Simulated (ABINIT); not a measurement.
## A GW chain in ABINIT: WO3 (Pm-3m)

Wanted: ground state, empty states, screening and self-energy for WO3 (Pm-3m).

Program: ABINIT 10.8.3. Level of theory: PBEsol and many-body steps on it, plane waves. Results are calculated unless marked as measured.

**1. Starting point**

The structure is cubic, space group Pm-3m (No. 221). Conventional cell: a = 3.806 Å, b = 3.806 Å, c = 3.806 Å, α = 90.00°, β = 90.00°, γ = 90.00°. Nearest to W lie 6 O at 1.90 Å. Nearest to O lie 2 W at 1.90 Å. Farther neighbours and most contacts between anions are not listed.

As a file:

```cif
data_structure
_symmetry_space_group_name_H-M 'Pm-3m'
_symmetry_Int_Tables_number 221
_cell_length_a 3.8062
_cell_length_b 3.8062
_cell_length_c 3.8062
_cell_angle_alpha 90.000
_cell_angle_beta 90.000
_cell_angle_gamma 90.000
_cell_volume 55.14
loop_
_atom_site_label
_atom_site_type_symbol
_atom_site_symmetry_multiplicity
_atom_site_Wyckoff_symbol
_atom_site_fract_x
_atom_site_fract_y
_atom_site_fract_z
_atom_site_occupancy
W1 W 1 a 0.00000 0.00000 0.00000 1
O1 O 3 d 0.00000 0.00000 0.50000 1
```

The cell and positions are those that the Materials Project relaxed with its own functionals (PBE, PBE+U or r2SCAN), kept fixed. Spin-orbit coupling is left out unless a step names it.

**2. Ground state**

This step: ABINIT 10.8.3; DFT, PBEsol, plane waves, norm-conserving pseudopotentials.

The ground-state density comes first.

Contents of run.abi:

```
acell 3*1.0 Angstrom
rprim 
  3.806204750000 0.000000000000 0.000000000000
  0.000000000000 3.806204750000 0.000000000000
  0.000000000000 0.000000000000 3.806204750000
ntypat 2
znucl 74 8
natom 4
typat 1 2 2 2
xred 
  0.000000000000 0.000000000000 0.000000000000
  0.000000000000 0.000000000000 0.500000000000
  0.000000000000 0.500000000000 0.000000000000
  0.500000000000 0.000000000000 0.000000000000
pp_dirpath "pseudos"
pseudos "W.upf, O.upf"
ecut 36
ngkpt 6 6 6
nshiftk 1
shiftk 0 0 0
kptopt 1
chksymbreak 0
nband 22
occopt 1
tolvrs 1e-10
nstep 60
prtwf 0
indata_prefix "in"
outdata_prefix "out"
tmpdata_prefix "tmp"
```

The run is started by

```bash
$ OMP_NUM_THREADS=1 mpirun -n 4 abinit run.abi > log
```

Numbers of over 12 decimals in the logs are rounded to 6 here.

Output:

```text
.Version 10.8.3 of ABINIT. v10.8.2 released Aug 2026.

 Symmetries : space group Pm -3 m (#221); Bravais cP (primitive cubic)
================================================================================
 Values of the parameters that define the memory need of the present run
     intxc =       0    ionmov =       0      iscf =       7    lmnmax =       8
     lnmax =       8     mgfft =      40  mpssoang =       4    mqgrid =    3001
     natom =       4  nloc_mem =       1    nspden =       1   nspinor =       1
    nsppol =       1      nsym =      48    n1xccc =    2501    ntypat =       2
    occopt =       1   xclevel =       2
-    mband =          22        mffmem =           1         mkmem =           5
       mpw =        3872          nfft =       64000          nkpt =          20
================================================================================
  Rough estimation (10% accuracy) of disk space for files :
================================================================================

--------------------------------------------------------------------------------
------------- Echo of variables that govern the present computation ------------
--------------------------------------------------------------------------------
 -outvars: echo values of preprocessed input variables --------
            acell      1.8897261259E+00  1.8897261259E+00  1.8897261259E+00 Bohr

      chksymbreak           0
             ecut      3.60000000E+01 Hartree
-          fftalg         312

              ixc     -116133
              kpt      0.00000000E+00  0.00000000E+00  0.00000000E+00
                       1.66666667E-01  0.00000000E+00  0.00000000E+00
                       3.33333333E-01  0.00000000E+00  0.00000000E+00
                       5.00000000E-01  0.00000000E+00  0.00000000E+00
                       1.66666667E-01  1.66666667E-01  0.00000000E+00
                       3.33333333E-01  1.66666667E-01  0.00000000E+00
                       5.00000000E-01  1.66666667E-01  0.00000000E+00
                       3.33333333E-01  3.33333333E-01  0.00000000E+00
                       5.00000000E-01  3.33333333E-01  0.00000000E+00
   [... 9 further rows ...]
                       5.00000000E-01  5.00000000E-01  3.33333333E-01
                       5.00000000E-01  5.00000000E-01  5.00000000E-01
         kptrlatt        6    0    0      0    6    0      0    0    6
          kptrlen      4.31561073E+01
P           mkmem           5
            natom           4
            nband          22
            ngfft          40      40      40
             nkpt          20
            nstep          60
             nsym          48
           ntypat           2
              occ      2.000000  2.000000  2.000000  2.000000  2.000000  2.000000
                       2.000000  2.000000  2.000000  2.000000  2.000000  2.000000
                       2.000000  2.000000  2.000000  2.000000  0.000000  0.000000
                       0.000000  0.000000  0.000000  0.000000
            prtwf           0
            rprim      3.8062047500E+00  0.0000000000E+00  0.0000000000E+00
[...]
spgroup         221

           tolvrs      1.00000000E-10

             xred      0.0000000000E+00  0.0000000000E+00  0.0000000000E+00
[...]
znucl       74.00000    8.00000

================================================================================

 chkinp: Checking input parameters for consistency.

================================================================================
== DATASET  1 ==================================================================
-   mpi_nproc: 4, omp_nthreads: 1 (-1 if OMP is not activated)

--- !DatasetInfo
iteration_state: {dtset: 1, }
dimensions: {natom: 4, nkpt: 20, mband: 22, nsppol: 1, nspinor: 1, nspden: 1, mpw: 3872, }
cutoff_energies: {ecut:  36.0, pawecutdg:  -1.0, }
electrons: {nelect:   3.20000000E+01, charge:   0.00000000E+00, occopt:   1.00000000E+00, tsmear:   1.00000000E-02, }

 Real(R)+Recip(G) space primitive vectors, cartesian coordinates (Bohr,Bohr^-1):
 R(1)=  7.1926846  0.0000000  0.0000000  G(1)=  0.1390301  0.0000000  0.0000000
 R(2)=  0.0000000  7.1926846  0.0000000  G(2)=  0.0000000  0.1390301  0.0000000
 R(3)=  0.0000000  0.0000000  7.1926846  G(3)=  0.0000000  0.0000000  0.1390301
 Unit cell volume ucvol=  3.7211146E+02 bohr^3
 Angles (23,13,12)=  9.00000000E+01  9.00000000E+01  9.00000000E+01 degrees

 getcut: wavevector=  0.0000  0.0000  0.0000  ngfft=  40  40  40
         ecut(hartree)=     36.000   => boxcut(ratio)=   2.05898

--- Pseudopotential description ------------------------------------------------
- W Generated using ONCVPSP code by D. R. Hamann
- 74.00000  14.00000  180301                  znucl, zion, pspdat
12 -116133 3 -1 1396                          pspcod,pspxc,lmax,lloc,mmax
     nproj     2     2     2     2
  pspatm : epsatm=   11.51367016
         --- l  ekb(1:nproj) -->
[...]
pspatm: atomic psp has been read  and splines computed

- O Generated using ONCVPSP code by D. R. Hamann
-  8.00000   6.00000  180301                  znucl, zion, pspdat
12 -116133 2 -1 936                           pspcod,pspxc,lmax,lloc,mmax
     nproj     2     2     1     0
  pspatm : epsatm=    6.22910120
[...]
ETOT  1  -124.79254330571    -1.248E+02 4.726E-01 1.378E+03
 ETOT  2  -123.20835842397     1.584E+00 1.673E-01 5.818E+03
 ETOT  3  -125.34158368438    -2.133E+00 2.273E-02 8.400E+01
 ETOT  4  -125.35168896904    -1.011E-02 2.960E-02 4.447E+01
 ETOT  5  -125.35637834317    -4.689E-03 1.934E-02 2.054E+01
 ETOT  6  -125.36128105826    -4.903E-03 1.211E-02 7.139E-02
 ETOT  7  -125.36128904538    -7.987E-06 1.576E-02 4.386E-02
 ETOT  8  -125.36129808684    -9.041E-06 4.842E-03 4.907E-04
 ETOT  9  -125.36129820238    -1.155E-07 6.208E-03 4.402E-05
 ETOT 10  -125.36129821524    -1.286E-08 2.091E-03 1.347E-06
 ETOT 11  -125.36129821545    -2.158E-10 1.463E-03 3.814E-08
 ETOT 12  -125.36129821547    -1.572E-11 5.164E-04 7.251E-11

 At SCF step   12       vres2   =  7.25E-11 < tolvrs=  1.00E-10 =>converged.

 Cartesian components of stress tensor (hartree/bohr^3)
  sigma(1 1)=  1.07702890E-04  sigma(3 2)=  0.00000000E+00
  sigma(2 2)=  1.07702890E-04  sigma(3 1)=  0.00000000E+00
  sigma(3 3)=  1.07702890E-04  sigma(2 1)=  0.00000000E+00

--- !ResultsGS
iteration_state: {dtset: 1, }
comment   : Summary of ground state results
lattice_vectors:
- [  7.1926846,   0.0000000,   0.0000000, ]
- [  0.0000000,   7.1926846,   0.0000000, ]
- [  0.0000000,   0.0000000,   7.1926846, ]
lattice_lengths: [   7.19268,    7.19268,    7.19268, ]
lattice_angles: [ 90.000,  90.000,  90.000, ] # degrees, (23, 13, 12)
lattice_volume:   3.7211146E+02
convergence: {deltae: -1.572E-11, res2:  7.251E-11, residm:  5.164E-04, diffor: null, }
etotal    :  -1.25361298E+02
entropy   :   0.00000000E+00
fermie    :   1.36784901E-01
cartesian_stress_tensor: # hartree/bohr^3
- [  1.07702890E-04,   0.00000000E+00,   0.00000000E+00, ]
- [  0.00000000E+00,   1.07702890E-04,   0.00000000E+00, ]
- [  0.00000000E+00,   0.00000000E+00,   1.07702890E-04, ]
pressure_GPa:  -3.1687E+00
xred      :
- [  0.0000E+00,   0.0000E+00,   0.0000E+00,  W]
- [  0.0000E+00,   0.0000E+00,   5.0000E-01,  O]
- [  0.0000E+00,   5.0000E-01,   0.0000E+00,  O]
- [  5.0000E-01,   0.0000E+00,   0.0000E+00,  O]
cartesian_forces: # hartree/bohr
- [ -0.00000000E+00,  -0.00000000E+00,  -0.00000000E+00, ]
- [ -0.00000000E+00,  -0.00000000E+00,  -0.00000000E+00, ]
- [ -0.00000000E+00,  -0.00000000E+00,  -0.00000000E+00, ]
- [ -0.00000000E+00,  -0.00000000E+00,  -0.00000000E+00, ]
force_length_stats: {min:   0.00000000E+00, max:   0.00000000E+00, mean:   0.00000000E+00, }

 Integrated electronic density in atomic spheres:
 ------------------------------------------------
 Atom  Sphere_radius  Integrated_density
[...]
4        2.00000          6.33543736
================================================================================

 ----iterations are completed or convergence reached----

 Mean square residual over all n,k,spin=   19.601E-07; max=  51.641E-05
 reduced coordinates (array xred) for    4 atoms
       0.000000000000      0.000000000000      0.000000000000
       0.000000000000      0.000000000000      0.500000000000
       0.000000000000      0.500000000000      0.000000000000
       0.500000000000      0.000000000000      0.000000000000
 rms dE/dt=  0.0000E+00; max dE/dt=  0.0000E+00; dE/dt below (all hartree)
    1       0.000000000000      0.000000000000      0.000000000000
    2       0.000000000000      0.000000000000      0.000000000000
    3       0.000000000000      0.000000000000      0.000000000000
    4       0.000000000000      0.000000000000      0.000000000000

 cartesian coordinates (angstrom) at end:
    1      0.000000     0.000000     0.000000
    2      0.000000     0.000000     1.903102
    3      0.000000     1.903102     0.000000
    4      1.903102     0.000000     0.000000

 cartesian forces (hartree/bohr) at end:
    1     -0.000000    -0.000000    -0.000000
    2     -0.000000    -0.000000    -0.000000
    3     -0.000000    -0.000000    -0.000000
    4     -0.000000    -0.000000    -0.000000
 frms,max,avg= 0.0000000E+00 0.0000000E+00   0.000E+00  0.000E+00  0.000E+00 h/b

 cartesian forces (eV/Angstrom) at end:
    1     -0.000000    -0.000000    -0.000000
    2     -0.000000    -0.000000    -0.000000
    3     -0.000000    -0.000000    -0.000000
    4     -0.000000    -0.000000    -0.000000
 frms,max,avg= 0.0000000E+00 0.0000000E+00   0.000E+00  0.000E+00  0.000E+00 e/A
 length scales=  1.889726125908  1.889726125908  1.889726125908 bohr
              =  1.000000000000  1.000000000000  1.000000000000 angstroms
 prteigrs : about to open file out_EIG
 Fermi (or HOMO) energy (hartree) =   0.13678   Average Vxc (hartree)=  -0.36982
 Eigenvalues (hartree) for nkpt=  20  k points:
 kpt#   1, nband= 22, wtk=  0.00463, kpt=  0.0000  0.0000  0.0000 (reduced coord)
  -2.61159   -1.29571   -1.29571   -1.29571   -0.53639   -0.50646   -0.50646    0.02207
   0.02207    0.02207    0.09356    0.09356    0.09356    0.09813    0.09813    0.09813
   0.15830    0.15830    0.15830    0.34335    0.34335    0.38590
 prteigrs : prtvol=0 or 1, do not print more k-points.

--- !EnergyTerms
iteration_state     : {dtset: 1, }
comment             : Components of total free energy in Hartree
kinetic             :  5.30641971120355E+01
hartree             :  3.67252130718132E+01
xc                  : -2.86992381868001E+01
Ewald energy        : -7.20671786801672E+01
psp_core            :  2.59715507216649E+00
local_psp           : -1.21900195396592E+02
non_local_psp       :  4.91874879207376E+00
total_energy        : -1.25361298215471E+02
total_energy_eV     : -3.41125470603878E+03
band_energy         : -1.56216068555528E+01

 Cartesian components of stress tensor (hartree/bohr^3)
  sigma(1 1)=  1.07702890E-04  sigma(3 2)=  0.00000000E+00
  sigma(2 2)=  1.07702890E-04  sigma(3 1)=  0.00000000E+00
  sigma(3 3)=  1.07702890E-04  sigma(2 1)=  0.00000000E+00

-Cartesian components of stress tensor (GPa)         [Pressure= -3.1687E+00 GPa]
- sigma(1 1)=  3.16872841E+00  sigma(3 2)=  0.00000000E+00
- sigma(2 2)=  3.16872841E+00  sigma(3 1)=  0.00000000E+00
- sigma(3 3)=  3.16872841E+00  sigma(2 1)=  0.00000000E+00

== END DATASET(S) ==============================================================
================================================================================

 -outvars: echo values of variables after computation  --------
           etotal     -1.2536129822E+02
            nband          22
             nkpt          20
          spgroup         221
 [... the other variables as echoed above ...]

 Calculation completed.
```

Elapsed: 21 s, on 4 MPI ranks of Arm Neoverse V1, shared host; peak memory 0.3 GiB; 86 s of CPU time.

This step gave:

- total energy: -3411.2547 eV
- gap: 0.5856 eV
- k of the valence top: 0.5, 0.5, 0.5
- k of the conduction bottom: 0, 0, 0
- least direct gap: 1.637 eV
- pressure: -3.169 GPa

The gap is indirect, with the least direct gap 1.05 eV higher.

The cutoff was set for levels, not for stress, so the pressure can be off by some GPa.

[end of part 1 of 3]

[Paths, hosts, dates, memory and timing lines, banners, echoed tables and standing remarks are left out of the program output.]

[Logs are printed without paths, hosts, clocks, repeated set-up lines and the standing remarks that a program may print on its own settings, such as how far it seeks lower states.]

[Runs of the session that timed out or met a known fault of the program may be left out.]

[Hosts, paths, dates, database ids (printed as entryN), source tags and the programs' standing remarks are cut or masked in the printed files.]

[G0W0 gaps are taken among the corrected bands and points alone; a level outside them can change the order at an edge.]

[Where the unnamed code stands beside ABINIT at settings called matched, ABINIT's density can come from a denser mesh and the files from another edition; pairs whose starting gaps differed by over 0.03 eV were left out, so agreement reads better than it is.]
